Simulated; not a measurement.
# How TiC (Fm-3m) expands on warming

Wanted: α(T), C_P(T) and B(T) of TiC in the quasi-harmonic approximation.

Experimental results on record:
- heat capacity C_P per formula unit 33.9 J/mol/K near room temperature (given in “High-Throughput Prediction of Finite-Temperature Properties using the Quasi-Harmonic Approximation”, 2016, arXiv:1603.06924)

Calculated with an electronic-structure code; DFT PBEsol, scalar-relativistic, plane waves, PAW.

The database entry behind the starting cell differs from later determinations by our own check (0.1 to 0.3 % short, probably kX units), so it need not match the best structure at ambient conditions.

## (1) The starting structure

Symmetry: Fm-3m, No. 225, cubic system. The conventional cell has a = 4.319 Å, b = 4.319 Å, c = 4.319 Å, α = 90.00°, β = 90.00°, γ = 90.00°. Ti has 6 C at 2.16 Å nearest. Nearest to C lie 6 Ti at 2.16 Å. Farther neighbours are not listed.

As a file:

```cif
data_structure
_symmetry_space_group_name_H-M 'Fm-3m'
_symmetry_Int_Tables_number 225
_cell_length_a 4.3186
_cell_length_b 4.3186
_cell_length_c 4.3186
_cell_angle_alpha 90.000
_cell_angle_beta 90.000
_cell_angle_gamma 90.000
_cell_volume 80.54
loop_
_atom_site_label
_atom_site_type_symbol
_atom_site_symmetry_multiplicity
_atom_site_Wyckoff_symbol
_atom_site_fract_x
_atom_site_fract_y
_atom_site_fract_z
_atom_site_occupancy
Ti1 Ti 4 a 0.00000 0.00000 0.00000 1
C1 C 4 b 0.50000 0.00000 0.00000 1
```

## (2) A first coarse run

Before spending time, one coarse run tells the gap and the pressure of the starting cell.

Input file input.yaml:

```yaml
crystal:
  lattice:
    - [0.0, 2.1593, 2.1593]
    - [2.1593, 0.0, 2.1593]
    - [2.1593, 2.1593, 0.0]
  atoms:
    - { symbol: Ti, position: [0.0, 0.0, 0.0] }
    - { symbol: C, position: [0.5, 0.5, 0.5] }
kpoints:
  mp_grid: { grid: [8, 8, 8] }
hamiltonian:
  xc: pbesol
scf:
  occupations: { method: gaussian, width: 0.1 }
  lower_state_search: "off"
output:
  forces: true
  stress: true
  eigenvalues: true
```

Started as:

```bash
$ dft run input.yaml --threads 8 --pin off --max-ram 16384MiB --backend cpu --events-out ev --progress --plain --runs-dir out
```

Numbers of over 12 decimals in the logs are rounded to 6 here.

The program printed:

```text
Engine: dft, aarch64-unknown-linux-gnu
Pseudopotentials: kind: paw
Pseudopotential: Ti, paw, valence charge 12, recommended cutoff 420 eV (normal), Ti.paw
Pseudopotential: C, paw, valence charge 4, recommended cutoff 420 eV (normal), C.paw
Functional definition: PBEsol
  exchange = pbesol_x
  correlation = pbesol_c
Crystal: 2 atoms, lattice volume = 20.136 Å³
Basis set: ecut = 420 eV, 411 PW (Γ), exchange–correlation on 48×48×48 points (8 copies of the dense FFT grid, shifted against one another)
Bands: 12, of which v1, the nominal top of the filled ones, is band 8 counted from 1 (7 counted from 0)
Symmetry: 48 space group operations
Space group: Fm-3m (ITA 225), of the structure as read, at distance tolerance 2.7e-5 Å
k-points: 29 of 512
Non-local potential: Ti, projectors of the file, l = 0: 3, l = 1: 2, l = 2: 3, l = 3: 1
Non-local potential: C, projectors of the file, l = 0: 2, l = 1: 2, l = 2: 1
PAW form: soft (Blöchl's): semilocal exchange-correlation on the pseudo side does not see the compensation charge
PAW frozen core: Ti, regenerated for the run's functional, and the local potential with it (the file was generated under x = pbe(κ = 0.804, μ = 0.219515), c = pbe(β = 0.066725))
PAW frozen core: C, regenerated for the run's functional, and the local potential with it (the file was generated under x = pbe(κ = 0.804, μ = 0.219515), c = pbe(β = 0.066725))
PAW one-centre angular grid: Ti, 590 points (default); XC on 64 Gauss nodes
PAW one-centre angular grid: C, 110 points (default); XC on 64 Gauss nodes
Initial density: superposition of atomic densities (neutral atoms: chi_scale 0, normalization atom), corrected by the library's trained network
Initial wavefunctions: pseudopotential atomic-orbital guess
Functional: x = pbesol(κ = 0.804, μ = 0.123457), c = pbesol(β = 0.046)
SCF iter   1: F=—  HF=-2722.418260 eV  |F-HF|=—  |Δ(HF+E_count)|=         —  Δρ=1.02e-2  dr2=2.33e-2  ethr=1.77e-3  ⟨swp⟩=4.4  Hψ=1730  notcnv=0
preconditioner: auto → none  [insulator: Δε(μ)=0.188 eV  Ē_g=7.917 eV  σ=0.100 eV  W_gap=0.57  n_scr=8 (ndim 8)  ℏωp=23.4 eV  f_vac=0.000  D(μ)=0.36/eV (n_scr^D=0)  ε∞_Penn≈9.7]
SCF iter   2: F=—  HF=-2722.413111 eV  |F-HF|=—  |Δ(HF+E_count)|=   5.15e-3  Δρ=3.70e-3  dr2=3.28e-3  ethr=1.46e-4  ⟨swp⟩=1.2  Hψ=589  notcnv=0
SCF iter   3: F=—  HF=-2722.412540 eV  |F-HF|=—  |Δ(HF+E_count)|=   5.71e-4  Δρ=6.19e-4  dr2=7.56e-5  ethr=2.05e-5  ⟨swp⟩=2.0  Hψ=391  notcnv=0  defer=2
SCF iter   4: F=—  HF=-2722.412527 eV  |F-HF|=—  |Δ(HF+E_count)|=   1.26e-5  Δρ=8.31e-5  dr2=7.57e-7  ethr=4.72e-7  ⟨swp⟩=2.0  Hψ=390  notcnv=0  defer=2
iter 5 did not close the SCF: its close was put off for the readings that it lacked (scf_convergence_deferred on its scf_iter line)
SCF iter   5: F=-2722.412527 eV  HF=-2722.412527 eV  |F-HF|=1.20e-8  |Δ(HF+E_count)|=   2.31e-7  Δρ=1.25e-5  dr2=2.40e-8  ethr=4.73e-9  ⟨swp⟩=2.1  Hψ=452  notcnv=0  defer=2
SCF iter   6: F=-2722.412527 eV  HF=-2722.412527 eV  |F-HF|=1.59e-10  |Δ(HF+E_count)|=  4.21e-10  Δρ=1.08e-6  dr2=2.17e-10  ethr=1.50e-10  ⟨swp⟩=2.1  Hψ=1126  notcnv=0
SCF 1 converged in 6 iterations: F = -2722.412527 eV  dr2 = 2.17e-10
  greatest PAW one-centre occupation: 0.999 electrons in one spin orbital (limit 2), on the Ti atom at site 0 (counted from 0), in its partial waves of l = 0
SCF converged after 6 iterations
Free energy (F): -2722.412527 eV
Harris-Foulkes:  -2722.412527 eV  (|F-HF|=1.59e-10)
Internal energy: -2722.410678 eV  (E = F + TS)
E sigma→0 (E₀):  -2722.411603 eV
Entropy (-TS):   -0.001849 eV (-0.925 meV/atom)
Fermi energy:    14.688530 eV
--- Per-component energies (eV) ---
  E_band       = -108.766999
  E_kinetic    = 362.118587
  E_local      = -770.143018  (includes V_loc(G=0)·N_el)
  E_nonlocal   = 33.255588
  E_hartree    = 312.239112
  E_xc         = -146.392176
  E_vxc        = -183.511364  (∫ρ·V_xc dr)
  E_paw        = -1116.243774  (= ΣΔE_a)
  E_vpaw       = -174.965110  (= ΣTr[D̂ρ^β])
  E_aug_tail   = 0.000135  (compensation charges beyond the density's cutoff)
  E_ewald      = -1397.405618
  E_core_change = 0.160485  (= ΣΔE_core)
  E_smearing   = -0.001849  (= −TS)
  E_closure    = 0.000000  (closes the sum)
  Σ components = -2722.412527   (vs F -2722.412527, Δ=0.00e0)
--- Forces (eV/Å), atoms counted from 1 ---
  atom   1  Ti    -0.00000000     0.00000000     0.00000000
  atom   2  C      0.00000000    -0.00000000    -0.00000000
  max |Σ_I F_I| component: 2.83e-30 eV/Å
--- Stress (GPa, compression-positive) ---
       -4.534522       0.000000       0.000000
       -0.000000      -4.534522      -0.000000
       -0.000000      -0.000000      -4.534522
  P = ⅓ Tr σ = -4.5345 GPa (-45.345 kbar)
--- Band table (eV; the first three rows and the last of 29) ---
  k-point 0: bands = [... 4 lower, 2.3196, 15.4060, 15.4060, 15.4060, 16.4493, 16.4493, 16.4493, 16.4921]
  k-point 1: bands = [... 4 lower, 2.6760, 14.0851, 14.4517, 14.4517, 15.8415, 15.8415, 17.0147, 18.5717]
  k-point 2: bands = [... 4 lower, 3.6568, 11.9700, 13.0253, 13.0253, 16.5119, 16.5119, 17.6012, 20.6811]
  k-point 28: bands = [... 4 lower, 5.2544, 11.5546, 11.5546, 12.0076, 17.5630, 17.5630, 18.3204, 19.9924]
```

Elapsed: 0.84 s, on 8 threads of Arm Neoverse V1, shared host; peak memory 0.29 GiB; 1.6 s of CPU time.

This step gave:

```yaml
pressure: -4.535 GPa
volume_per_atom: 10.07 Å³/atom
gap_on_the_k_mesh: 0 eV
```

The start is under -4.5 GPa at this level and looks like a metal on this mesh.

## (3) Finding the static equilibrium

Phonons are second derivatives about a minimum, so cell and atoms are relaxed first, inside the symmetry of the start.

input.yaml: that of step 2 with these lines changed.

```diff
@@ -9,3 +9,3 @@
 kpoints:
-  mp_grid: { grid: [8, 8, 8] }
+  mp_grid: { grid: [16, 16, 16] }
 hamiltonian:
@@ -19 +19,6 @@
   eigenvalues: true
+relax:
+  adjacent_minimum: "off"
+  f_tol: 0.005
+  max_steps: 80
+  cell: { stress_tol: 0.05 }
```

The program printed:

```text
[...]
Crystal: 2 atoms, lattice volume = 20.136 Å³
Basis set: ecut = 420 eV, 411 PW (Γ), exchange–correlation on 48×48×48 points (8 copies of the dense FFT grid, shifted against one another)
Bands: 12, of which v1, the nominal top of the filled ones, is band 8 counted from 1 (7 counted from 0)
Symmetry: 48 space group operations
[...]
k-points: 145 of 4096
[...]
SCF iter   1: F=—  HF=-2722.420580 eV  |F-HF|=—  |Δ(HF+E_count)|=         —  Δρ=1.05e-2  dr2=2.50e-2  ethr=1.77e-3  ⟨swp⟩=4.3  Hψ=8658  notcnv=0
[...]
SCF iter   6: F=-2722.414459 eV  HF=-2722.414459 eV  |F-HF|=4.55e-13  |Δ(HF+E_count)|=   1.79e-9  Δρ=4.82e-7  dr2=1.86e-11  ethr=6.77e-11  ⟨swp⟩=2.0  Hψ=5185  notcnv=0
SCF 1 converged in 6 iterations: F = -2722.414459 eV  dr2 = 1.86e-11
[...]
relax step   1: F+E_penalty+E_count = -2722.41445866 eV  Δ(F+E_penalty+E_count) = +0.000e0 eV  max|allowed force component| = 2.353e-29 eV/Å  Δτ_max = 0.0000 Å  P = -4.559 GPa  Ω = 20.136 Å³  (6 SCF iters, dr2 threshold 1.00e-7 eV, accepted)
Crystal: 2 atoms, lattice volume = 19.826 Å³
Basis set: ecut = 420 eV, 387 PW (Γ), exchange–correlation on 48×48×48 points (8 copies of the dense FFT grid, shifted against one another)
[...]
iter 1 solved again at ethr=2.28e-5 eV; its pass at ethr=3.10e-3 eV (dr2=3.65e-3 eV) is discarded
[...]
SCF iter   6: F=-2722.419959 eV  HF=-2722.419959 eV  |F-HF|=7.73e-12  |Δ(HF+E_count)|=  6.82e-11  Δρ=2.65e-7  dr2=7.93e-12  ethr=1.00e-12  ⟨swp⟩=1.0  Hψ=5272  notcnv=0
SCF 2 converged in 6 iterations: F = -2722.419959 eV  dr2 = 7.93e-12
relax step   2: F+E_penalty+E_count = -2722.41995889 eV  Δ(F+E_penalty+E_count) = -5.500e-3 eV  max|allowed force component| = 1.223e-29 eV/Å  Δτ_max = 0.0000 Å  P = -0.538 GPa  Ω = 19.826 Å³  energy of the carried Pulay correction = +5.148e-4 eV  (6 SCF iters, dr2 threshold 2.00e-7 eV, accepted)
Crystal: 2 atoms, lattice volume = 19.785 Å³
[...]
SCF iter   6: F=-2722.420094 eV  HF=-2722.420094 eV  |F-HF|=4.55e-13  |Δ(HF+E_count)|=  1.36e-12  Δρ=4.93e-8  dr2=4.00e-13  ethr=1.00e-12  ⟨swp⟩=1.0  Hψ=4060  notcnv=0
SCF 3 converged in 6 iterations: F = -2722.420094 eV  dr2 = 4.00e-13
relax step   3: F+E_penalty+E_count = -2722.42009389 eV  Δ(F+E_penalty+E_count) = -1.350e-4 eV  max|allowed force component| = 7.560e-31 eV/Å  Δτ_max = 0.0000 Å  P = +0.014 GPa  Ω = 19.785 Å³  energy of the carried Pulay correction = +5.830e-4 eV  (6 SCF iters, dr2 threshold 2.00e-7 eV, accepted)
[...]
SCF iter   8: F=-2722.419545 eV  HF=-2722.419545 eV  |F-HF|=4.55e-13  |Δ(HF+E_count)|=    0.00e0  Δρ=2.22e-10  dr2=7.90e-18  ethr=1.00e-12  ⟨swp⟩=1.9  Hψ=4305  notcnv=0
SCF 4 converged in 8 iterations: F = -2722.419545 eV  dr2 = 7.90e-18
relax step   4: F+E_penalty+E_count = -2722.41954507 eV  Δ(F+E_penalty+E_count) = +5.488e-4 eV  max|allowed force component| = 3.320e-30 eV/Å  Δτ_max = 0.0000 Å  P = -0.023 GPa  Ω = 19.785 Å³  stress off target by 2.32e-2 GPa  SCF on the basis re-selected at this cell (its energy is not comparable with the rows above)  (8 SCF iters)
basis re-selected at this cell: Δ(F+E_penalty+E_count) = +5.488e-4 eV, ΔP = -0.037 GPa vs the last step (what re-selecting the basis moved, of the pressure what is left beyond the Pulay correction that the steps carried, after the strain that the cell walked since its last selection, with what the two solves' SCF thresholds leave and, on support functions, any second-order correction that the steps lacked; it is no m [...]
SCF converged after 8 iterations
Free energy (F): -2722.419545 eV
[...]
Internal energy: -2722.417594 eV  (E = F + TS)
E sigma→0 (E₀):  -2722.418570 eV
Entropy (-TS):   -0.001951 eV (-0.975 meV/atom)
Fermi energy:    15.028510 eV
[...]
--- Stress (GPa, compression-positive) ---
       -0.023234      -0.000000       0.000000
       -0.000000      -0.023234      -0.000000
       -0.000000      -0.000000      -0.023234
  P = ⅓ Tr σ = -0.0232 GPa (-0.232 kbar)
--- Band table (eV; the first three rows and the last of 145) ---
  k-point 0: bands = [... 4 lower, 2.5424, 15.7182, 15.7182, 15.7182, 16.7738, 16.7738, 16.7738, 16.8366]
  k-point 1: bands = [... 4 lower, 2.6350, 15.2683, 15.5221, 15.5221, 16.0955, 16.0955, 17.0184, 17.8472]
  k-point 2: bands = [... 4 lower, 2.9067, 14.3754, 14.7461, 14.7461, 16.1652, 16.1652, 17.3605, 18.9482]
  k-point 144: bands = [... 4 lower, 5.5091, 11.8264, 11.8264, 12.2699, 17.9286, 17.9286, 18.7161, 20.4487]
--- Relaxed structure (3 steps of the walk, 3 accepted, 1 SCFs on fresh bases) ---
  F+E_penalty+E_count = -2722.41954507 eV   max|allowed force component| = 3.320e-30 eV/Å   (the final SCF, on the basis selected at the relaxed cell)
  cell:  # Å, volume = 19.7848 Å³
    - [0, 2.146678, 2.146678]
    - [2.146678, 0, 2.146678]
    - [2.146678, 2.146678, 0]
  atoms:
    - { symbol: Ti, position: [0, 0, 0] }
    - { symbol: C, position: [0.5, 0.5, 0.5] }
```

Wall time 1.9 s (8 threads); peak memory 0.36 GiB.

Step by step:

```
step  energy less that of the first step (eV)  largest force component (eV/Å)  pressure (GPa)  volume (Å³)
   1                                   0.0000                          0.0000           -4.56        20.14
   2                                  -0.0055                          0.0000           -0.54        19.83
   3                                  -0.0056                          0.0000            0.01        19.78
  4*                                  -0.0051                          0.0000           -0.02        19.78
```

Relaxation steps marked * repeat the geometry before them on a plane-wave basis chosen anew for their cell, so energy and pressure can jump there.

Forces are held to the 48 operations that the run works with; a distortion that breaks them can't arise in this run.

```
conventional cell, symmetrised  before  after  change
                         a (Å)   4.319  4.293  -0.6 %
                         b (Å)   4.319  4.293  -0.6 %
                         c (Å)   4.319  4.293  -0.6 %
              volume (Å³/atom)   10.07   9.89  -1.7 %
```

Final coordinates:

```xyz
2
Lattice="0.0000 2.1467 2.1467 2.1467 0.0000 2.1467 2.1467 2.1467 0.0000" Properties=species:S:1:pos:R:3 pbc="T T T"
Ti    0.0000    0.0000    0.0000
C     2.1467    2.1467    2.1467
```

This step gave:

```yaml
pressure: -0.02323 GPa
volume_per_atom: 9.892 Å³/atom
```

The relaxation ends with a pressure of -0.02 GPa.

## (4) Relaxing to small residual forces and stress

The relaxation is repeated with tighter thresholds on force and stress, since phonons are sensitive to what is left; a change of mesh or smearing in the input moves the cell too.

Input file input.yaml:

```yaml
crystal:
  lattice:
    - [0.0, 2.1466778628, 2.1466778628]
    - [2.1466778628, 0.0, 2.1466778628]
    - [2.1466778628, 2.1466778628, 0.0]
  atoms:
    - { symbol: Ti, position: [0.0, 0.0, 0.0] }
    - { symbol: C, position: [0.5, 0.5, 0.5] }
kpoints:
  mp_grid: { grid: [16, 16, 16] }
hamiltonian:
  xc: pbesol
scf:
  occupations: { method: methfessel_paxton, width: 0.2 }
  lower_state_search: "off"
output:
  forces: true
  stress: true
  eigenvalues: true
  write_density: true
  write_potential: true
  elf: true
  volumetric_format: npy
relax:
  adjacent_minimum: "off"
  f_tol: 0.001
  max_steps: 60
  cell: { stress_tol: 0.01 }
```

The program printed:

```text
[...]
Crystal: 2 atoms, lattice volume = 19.785 Å³
Basis set: ecut = 420 eV, 387 PW (Γ), exchange–correlation on 48×48×48 points (8 copies of the dense FFT grid, shifted against one another)
Bands: 12, of which v1, the nominal top of the filled ones, is band 8 counted from 1 (7 counted from 0)
Symmetry: 48 space group operations
[...]
k-points: 145 of 4096
[...]
SCF iter   1: F=—  HF=-2722.424964 eV  |F-HF|=—  |Δ(HF+E_count)|=         —  Δρ=1.05e-2  dr2=2.45e-2  ethr=1.77e-3  ⟨swp⟩=4.4  Hψ=8493  notcnv=0
[...]
SCF iter   5: F=-2722.418911 eV  HF=-2722.418911 eV  |F-HF|=4.71e-9  |Δ(HF+E_count)|=   7.46e-7  S|Δr|=    0.00e0  Δρ=5.89e-6  dr2=7.09e-9  ethr=6.25e-10  ⟨swp⟩=8.2  Hψ=10815  notcnv=0
SCF 1 converged in 5 iterations: F = -2722.418911 eV  dr2 = 7.09e-9
[...]
relax step   1: F+E_penalty+E_count = -2722.41891063 eV  Δ(F+E_penalty+E_count) = +0.000e0 eV  max|allowed force component| = 3.024e-30 eV/Å  Δτ_max = 0.0000 Å  P = -0.024 GPa  Ω = 19.785 Å³  (5 SCF iters, dr2 threshold 1.00e-7 eV, accepted)
Crystal: 2 atoms, lattice volume = 19.783 Å³
[...]
SCF iter   3: F=-2722.418913 eV  HF=-2722.418913 eV  |F-HF|=6.46e-11  |Δ(HF+E_count)|=   2.78e-9  S|Δr|=    0.00e0  Δρ=6.68e-7  dr2=1.00e-10  ethr=8.70e-12  ⟨swp⟩=4.8  Hψ=7944  notcnv=0
SCF 2 converged in 3 iterations: F = -2722.418913 eV  dr2 = 1.00e-10
relax step   2: F+E_penalty+E_count = -2722.41891325 eV  Δ(F+E_penalty+E_count) = -2.627e-6 eV  max|allowed force component| = 1.052e-29 eV/Å  Δτ_max = 0.0000 Å  P = -0.003 GPa  Ω = 19.783 Å³  energy of the carried Pulay correction = +2.503e-6 eV  (3 SCF iters, dr2 threshold 1.39e-9 eV, accepted)
[...]
SCF iter   3: F=-2722.418902 eV  HF=-2722.418902 eV  |F-HF|=4.55e-13  |Δ(HF+E_count)|=  1.55e-11  S|Δr|=    0.00e0  Δρ=3.97e-8  dr2=2.88e-13  ethr=1.00e-12  ⟨swp⟩=3.1  Hψ=6646  notcnv=0
SCF 3 converged in 3 iterations: F = -2722.418902 eV  dr2 = 2.88e-13
relax step   3: F+E_penalty+E_count = -2722.41890238 eV  Δ(F+E_penalty+E_count) = +1.087e-5 eV  max|allowed force component| = 1.118e-29 eV/Å  Δτ_max = 0.0000 Å  P = -0.003 GPa  Ω = 19.783 Å³  stress off target by 2.84e-3 GPa  SCF on the basis re-selected at this cell (its energy is not comparable with the rows above)  (3 SCF iters)
[...]
SCF converged after 3 iterations
Stability not checked: this state was not tested for a lower state beside it, because cold or Methfessel-Paxton smearing, or corrected tetrahedra, fill the levels in a way that the test cannot read (fill_not_monotonic; see scf.lower_state_search)
Free energy (F): -2722.418902 eV
[...]
Internal energy: -2722.418491 eV  (E = F + TS)
E sigma→0 (E₀):  -2722.418800 eV
Entropy (-TS):   -0.000411 eV (-0.206 meV/atom)
Fermi energy:    15.032167 eV
Step filling:    the computed levels leave a gap of 0.0000 eV = 0.0 smearing widths at the electron count; against every level under it full and every level over it empty, smearing changes F+E_penalty+E_count by -0.610 meV and its σ→0 estimate by -0.507 meV
[...]
--- Stress (GPa, compression-positive) ---
       -0.002843      -0.000000      -0.000000
       -0.000000      -0.002843      -0.000000
       -0.000000      -0.000000      -0.002843
  P = ⅓ Tr σ = -0.0028 GPa (-0.028 kbar)
--- Band table (eV; the first three rows and the last of 145) ---
  k-point 0: bands = [... 4 lower, 2.5436, 15.7192, 15.7192, 15.7192, 16.7757, 16.7757, 16.7757, 16.8377]
  k-point 1: bands = [... 4 lower, 2.6362, 15.2695, 15.5233, 15.5233, 16.0967, 16.0967, 17.0201, 17.8487]
  k-point 2: bands = [... 4 lower, 2.9080, 14.3767, 14.7474, 14.7474, 16.1663, 16.1663, 17.3622, 18.9498]
  k-point 144: bands = [... 4 lower, 5.5106, 11.8277, 11.8277, 12.2712, 17.9300, 17.9300, 18.7173, 20.4503]
--- Relaxed structure (2 steps of the walk, 2 accepted, 1 SCFs on fresh bases) ---
[...]
cell:  # Å, volume = 19.7833 Å³
    - [0, 2.146624, 2.146624]
    - [2.146624, 0, 2.146624]
    - [2.146624, 2.146624, 0]
  atoms:
    - { symbol: Ti, position: [0, 0, 0] }
    - { symbol: C, position: [0.500000, 0.500000, 0.500000] }
```

Elapsed: 1.4 s, on 8 threads; peak memory 0.36 GiB.

Little changed from the start: no atom moved by 0.005 Å and no cell edge by 0.1 %.

This step gave:

```
pressure : -0.002843 GPa
```

Electrostatic potential energy in the ac plane of the conventional cell at fractional y = 0.000, with atoms of Ti and C within 0.2 Å of it. With pseudopotentials it is smooth inside the atoms' cores, unlike the true potential.

Ten even steps from '0' (-47 eV) to '9' (15 eV), each cell a mean:
```
34589610389743
45799865799864
77999998999987
99999988899999
78999755689998
15897544468973
01797433458850
03897433458961
57998644579986
89999877799999
88999999999998
56899987899975
44689731589754
34588500179743
```
Columns run along a (4.3 Å; values clipped at the 3rd and 97th percentile), rows up along c (4.3 Å), edges of the conventional cell, whose origin can differ from the input's. Atoms in or near the plane, at fractional coordinates: Ti at (0.00, 0.00), Ti at (0.50, 0.50), C at (0.50, 0.00), C at (0.00, 0.50).

ELF in the ac plane of the conventional cell at fractional y = 0.000, with atoms of Ti and C within 0.2 Å of it. It is the smooth field of the valence electrons, not physical close to the nuclei.

Ten even steps from '0' (0.11) to '9' (0.76), each cell a mean:
```
26527943794364
76217999994146
31014777762013
54321123211244
99830256411699
68941665642797
06953720563793
37943642652794
99941467621799
77620133101477
32112445432112
64116999983025
56427976894166
05637930695372
```
Columns run along a (4.3 Å), rows up along c (4.3 Å), edges of the conventional cell, whose origin can differ from the input's. Atoms in or near the plane, at fractional coordinates: Ti at (0.00, 0.00), Ti at (0.50, 0.50), C at (0.50, 0.00), C at (0.00, 0.50).

Valence density in the ac plane of the conventional cell at fractional y = 0.000, with atoms of Ti and C within 0.2 Å of it. It is the smooth field of the valence electrons, not physical close to the nuclei.

Ten even steps from '0' (0.23 × 1e0 e/Å³) to '9' (9.84 × 1e0 e/Å³), each cell a mean:
```
96100011100037
42000001000013
00000000000000
00000000000000
00000012100000
11000267410001
11000499720011
11000379610001
10000134200000
00000000000000
00000000000000
21000000000001
74100011100026
97200111100049
```
Columns run along a (4.3 Å), rows up along c (4.3 Å), edges of the conventional cell, whose origin can differ from the input's. Atoms in or near the plane, at fractional coordinates: Ti at (0.00, 0.00), Ti at (0.50, 0.50), C at (0.50, 0.00), C at (0.00, 0.50).

The residual pressure is -0.0028 GPa, small enough for phonons.

(Part 1 of 4 ends here.)

[Logs are printed without paths, hosts, clocks, repeated set-up lines and the standing remarks that a program may print on its own settings, such as how far it seeks lower states.]

[Hosts, paths, dates, database ids (printed as entryN), source tags and the programs' standing remarks are cut or masked in the printed files.]

[A step with changed settings may run another functional than the one named; its input shows which.]
